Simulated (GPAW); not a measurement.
# A GW chain in GPAW: Sr2TaGaO6 (I4/m), part 2 of 2

Wanted: ground state, empty states, screening and self-energy for Sr2TaGaO6 (I4/m).

GPAW 26.7.0; LDA and many-body steps on it, plane waves. Known limits of the many-body steps: not at the basis limit; no spin-orbit coupling.

So far. Step 2 (Ground state): The gap is direct, at Γ. Step 3 (Bands along the symmetry lines): The gap is 3.940 eV, as in the run before at this level.

**4. Empty states on the mesh, 4×4×4 mesh, 573 bands**

Level of this step: DFT, LDA, plane waves, PAW (GPAW).

The sums over transitions need many empty states on a uniform mesh; this step solves for them.

File run.py:

```python
import json
import numpy as np
from gpaw.mpi import world
from gpaw import GPAW

calc = GPAW('gs.gpw').fixed_density(kpts={'size': (4, 4, 4), 'gamma': True},
    parallel={'domain': 1, 'band': 1},
    txt='nscf.txt')
calc.diagonalize_full_hamiltonian(nbands=573)
calc.write('full.gpw', mode='all')
res = {}
kpts = calc.get_ibz_k_points()
res['kpts'] = kpts
res['eigenvalues'] = [calc.get_eigenvalues(kpt=k) for k in range(len(kpts))]
res['n_electrons'] = calc.get_number_of_electrons()

if world.rank == 0:
    with open('result.json', 'w') as f:
        json.dump(res, f, default=lambda x: x.tolist())
```

Command:

```
$ mpirun -n 4 gpaw python run.py
```

Numbers of over 12 decimals in the logs are rounded to 6 here.

What it wrote:

```text
Diagonalizing LCAO Hamiltonian
Converting LCAO to pw mode
convergence criteria:
- Maximum integral of absolute [eigenst]ate change: 4e-08 eV^2 / valence electron
maximum number of iterations: 100

SCF iterations
|iter     |     time |      energy | eigst |  dens |
|iter:   1|  |             | +0.62 |       |
|iter:   2|  |             | +0.05 |       |
|iter:   3|  |             | -0.16 |       |
[...]
|iter:  48|  |             | -6.54 |       |
|iter:  49|  |             | -6.73 |       |
[... further lines of this kind ...]
|iter:  57|  |             | -7.46c|       |
SCF steps: 57
  __  _  _
 | _ |_)|_||  |
 |__||  | ||/\| - 26.7.0

Input parameters:
  mode=PW(ecut=600.0),
  convergence={'density': 1e-06, 'bands': -3},
  gpts=array([32, 32, 32]),
  kpts=MonkhorstPack(size=(4, 4, 4), gamma=True),
  maxiter=100,
  nbands=47,
  occupations=Occupations(name='fermi-dirac', width=0.001, fixmagmom=False),
  parallel={'domain': 1, 'band': 1},
  xc=XC(name='LDA')
Matrix size: 4111x4111
# Writing to full.gpw (mode='all')
  [... matrices ...]
```

Run time: 3.4 min. Hardware: 4 MPI ranks of Intel Xeon Platinum 8488C (Sapphire Rapids), shared host; peak memory 6.6 GiB; 14 min of CPU time.

Numbers from this step:

```
gap                                                           : 3.940 eV
k of the valence top                                          : 0, 0, 0
k of the conduction bottom                                    : 0, 0, 0
least direct gap                                              : 3.940 eV
k points computed                                             : 14
lowest point of the top converged band, above the valence top : 143.8961 eV
```

On this mesh the gap is 3.940 eV.

**5. Screening and self-energy, 4×4×4 mesh, 262 bands, screening to 96 eV**

Now the one-shot GW correction: screening in the RPA, then the self-energy of the levels asked for.

This step: G0W0 on LDA, plane waves, PAW.

File run.py:

```python
import json
import numpy as np
from gpaw.mpi import world
from gpaw.response.g0w0 import G0W0

gw = G0W0('full.gpw',
    filename='gw',
    kpts=[0],
    bands=(34, 38),
    ecut=96,
    nbands=262,
    integrate_gamma='WS',
    ppa=True)
gw.calculate()
res = {mode: {k: v for k, v in r.items() if k != 'sigma_eskwn'}
       for mode, r in gw.all_results.items()}

if world.rank == 0:
    with open('result.json', 'w') as f:
        json.dump(res, f, default=lambda x: x.tolist())
```

Command:

```
$ mpirun -n 4 gpaw python run.py
```

What it wrote:

```text
Using integrator: PointIntegrator
FrequencyGridDescriptor(from 0.000+0.000j to 0.000+27.211j eV, 2 points)
Nonperiodic BCs:  [False False False]
Using integrator: PointIntegrator
FrequencyGridDescriptor(from 0.000+0.000j to 0.000+27.211j eV, 2 points)
Nonperiodic BCs:  [False False False]
  ___  _ _ _
 |   || | | |
 | | || | | |
 |__ ||_____|
 |___|

BZ k-points: Symmetries present (total): 8

  [... matrices ...]
64 k-points: 4 x 4 x 4 Monkhorst-Pack grid + [1/8,1/8,1/8]
14 k-points in the irreducible part of the Brillouin zone
       k-points in crystal coordinates                weights
   0:     0.00000000    0.00000000    0.00000000          1/64
   1:     0.25000000   -0.25000000    0.00000000          4/64
   2:     0.25000000   -0.25000000    0.25000000          4/64
   3:     0.25000000    0.00000000    0.00000000          8/64
   4:     0.25000000    0.25000000   -0.25000000          2/64
   5:     0.25000000    0.25000000    0.25000000          2/64
   6:     0.50000000    0.00000000    0.25000000          8/64
   7:     0.50000000    0.00000000    0.50000000          4/64
   8:     0.50000000    0.25000000    0.00000000          8/64
   9:     0.50000000    0.25000000    0.25000000          8/64
          ...
  13:     0.50000000    0.50000000    0.50000000          1/64

Distributing spins, k-points and bands (1 x 1 x 4) over 4 processes
Number of blocks: 1

Quasi particle states:
k-points (IBZ indices): [0]
Band range: (34, 38)
  [... matrices ...]
Computational parameters:
Plane wave cut-off: 96 eV
Number of bands: 262
Coulomb cutoff: None
Broadening: 0.1 eV

fxc modes: GW
Kernel: RPA
Using Godby-Needs plasmon-pole approximation:
  Fitting energy: i*E0, E0 = 1.000 Hartree
Summing all q:

Calculating screened Coulomb potential
No Coulomb truncation
FrequencyGridDescriptor(from 0.000+0.000j to 0.000+27.211j eV, 2 points)
Removing empty qpoint cache files...

Calculating chi0 body with:
    Ground state adapter containing:
    Number of spins: 1
    Number of kpoints: 64
    Number of irreducible kpoints: 14
    Number of completely occupied states: 36
    Number of partially occupied states: 36
    Occupied states memory: 18.0 M / cpu

    Linear response parametrization:
    q_c: [0.0, 0.0, 0.0]
    Number of frequency points: 2
    Planewave cutoff: 96.0
    Number of bands: 262
    Number of planewaves: 259
    Broadening (eta): 1e-06
    comm.size: 4
    kncomm.size: 4
    blockcomm.size: 1

    Memory estimate of potentially large arrays:
        chi0_wGG: 2.047150 M / cpu
Integrating chi0 body.

Symmetries of q_c:
    Direct symmetries (Uq -> q): 8
    Indirect symmetries (TUq -> q): 0
In total 8 allowed symmetries.

  [... matrices ...]
14 groups of equivalent kpoints. 78.125% reduction.

Integral kind: response function
Integrating chi0 head and wings.

Symmetries of q_c:
    Direct symmetries (Uq -> q): 8
    Indirect symmetries (TUq -> q): 0
In total 8 allowed symmetries.

  [... matrices ...]
14 groups of equivalent kpoints. 78.125% reduction.

Integral kind: response function wings

Calculating chi0 body with:
    Ground state adapter containing:
    Number of spins: 1
    Number of kpoints: 64
    Number of irreducible kpoints: 14
    Number of completely occupied states: 36
    Number of partially occupied states: 36
    Occupied states memory: 18.0 M / cpu

    Linear response parametrization:
[... the further q-points ...]

Results:
f:      Occupation numbers
eps:     KS-eigenvalues [eV]
vxc:     KS vxc [eV]
exx:     Exact exchange [eV]
sigma:   Self-energies [eV]
dsigma:  Self-energy derivatives
Z:       Renormalization factors
qp:      QP-energies [eV]

k-point 0 (0): (0.000, 0.000, 0.000)                GW
band       f     eps     vxc     exx   sigma  dsigma       Z      qp
                                                                   GW
  34   1.000   6.176 -21.068 -26.049   4.592  -0.278   0.782   5.872
  35   1.000   6.176 -21.068 -26.049   4.592  -0.278   0.782   5.872
  36   0.000  10.116 -18.923 -13.086  -3.761  -0.205   0.830  11.839
  37   0.000  10.116 -18.923 -13.086  -3.761  -0.205   0.830  11.839
```

Elapsed: 7.5 min, on 4 MPI ranks; peak memory 3.4 GiB.

This step gave:

- G0W0 gap on the points computed: 5.967 eV
- least direct G0W0 gap on the computed points: 5.967 eV
- Z at the valence top: 0.7823
- Z at the conduction bottom: 0.8297
- starting gap on the mesh: 3.940 eV
- k of the valence top: 0, 0, 0
- k of the conduction bottom: 0, 0, 0

The gap on the mesh goes from 3.94 eV to 5.97 eV, a correction of +2.03 eV.

Limits: finite bands, cutoff and mesh; no spin-orbit coupling. v1 is the top filled band, c1 the lowest empty one. The levels before and after the correction (eV, zero at the valence-band top of each column):

|  | conduction bottom | valence top |
| --- | --- | --- |
| Kohn-Sham | 3.94 | 0.00 |
| G0W0 | 5.97 | 0.00 |

|  | level | energy (eV) |
| --- | --- | --- |
| Kohn-Sham | Γ v2-v1 | 0.000 |
| Kohn-Sham | Γ c1-c2 | 3.940 |
| G0W0 | Γ v2-v1 | 0.000 |
| G0W0 | Γ c1-c2 | 5.967 |

**6. Where the time went**

Times are wall times on 4 MPI ranks of Intel Xeon Platinum 8488C (Sapphire Rapids), shared host, good to a factor of about two.

| step | time | share | memory (GiB) |
| --- | --- | --- | --- |
| ground state | 1.9 min | 12 % | 1.1 |
| bands along the symmetry lines | 3.6 min | 22 % | 1.4 |
| empty states on the mesh | 3.4 min | 21 % | 6.6 |
| screening and self-energy | 7.5 min | 46 % | 3.4 |

**7. What came out**

| Quantity | Value |
| --- | --- |
| LDA gap | 3.94 eV, direct |
| G0W0 gap on the mesh | 5.97 eV |
| GW settings | 4×4×4 mesh, 262 bands, screening to 96 eV, Godby-Needs plasmon pole |
| known limits | not at the basis limit; no spin-orbit coupling |

**Reading.** G0W0 moves the gap on the mesh from 3.94 eV to 5.97 eV (+2.03 eV), with Z of 0.78 and 0.83 at the edges. Only 1 of the mesh's irreducible points was corrected, so a valley elsewhere could overtake. The dearest step here is «screening and self-energy». Bands and cutoff are finite, so the gap is not at the basis limit. The miss can reach some tenths of an eV and take either sign; the mesh is an error of its own. These stock PAW sets were not made for GW; the filled d or f shell of Ga and Ta lies in the frozen core, which bears on start and correction. In the G0W0 run levels were corrected at 1 k point alone, so a gap called «on the mesh» is the least over those, and an edge elsewhere would be missed. The many-body steps are scalar-relativistic: spin-orbit coupling is not in them.

[Paths, hosts, dates, memory and timing lines, banners, echoed tables and standing remarks are left out of the program output.]

[Logs are printed without paths, hosts, clocks, repeated set-up lines and the standing remarks that a program may print on its own settings, such as how far it seeks lower states.]

[Runs of the session that timed out or met a known fault of the program may be left out.]

[Hosts, paths, dates, database ids (printed as entryN), source tags and the programs' standing remarks are cut or masked in the printed files.]
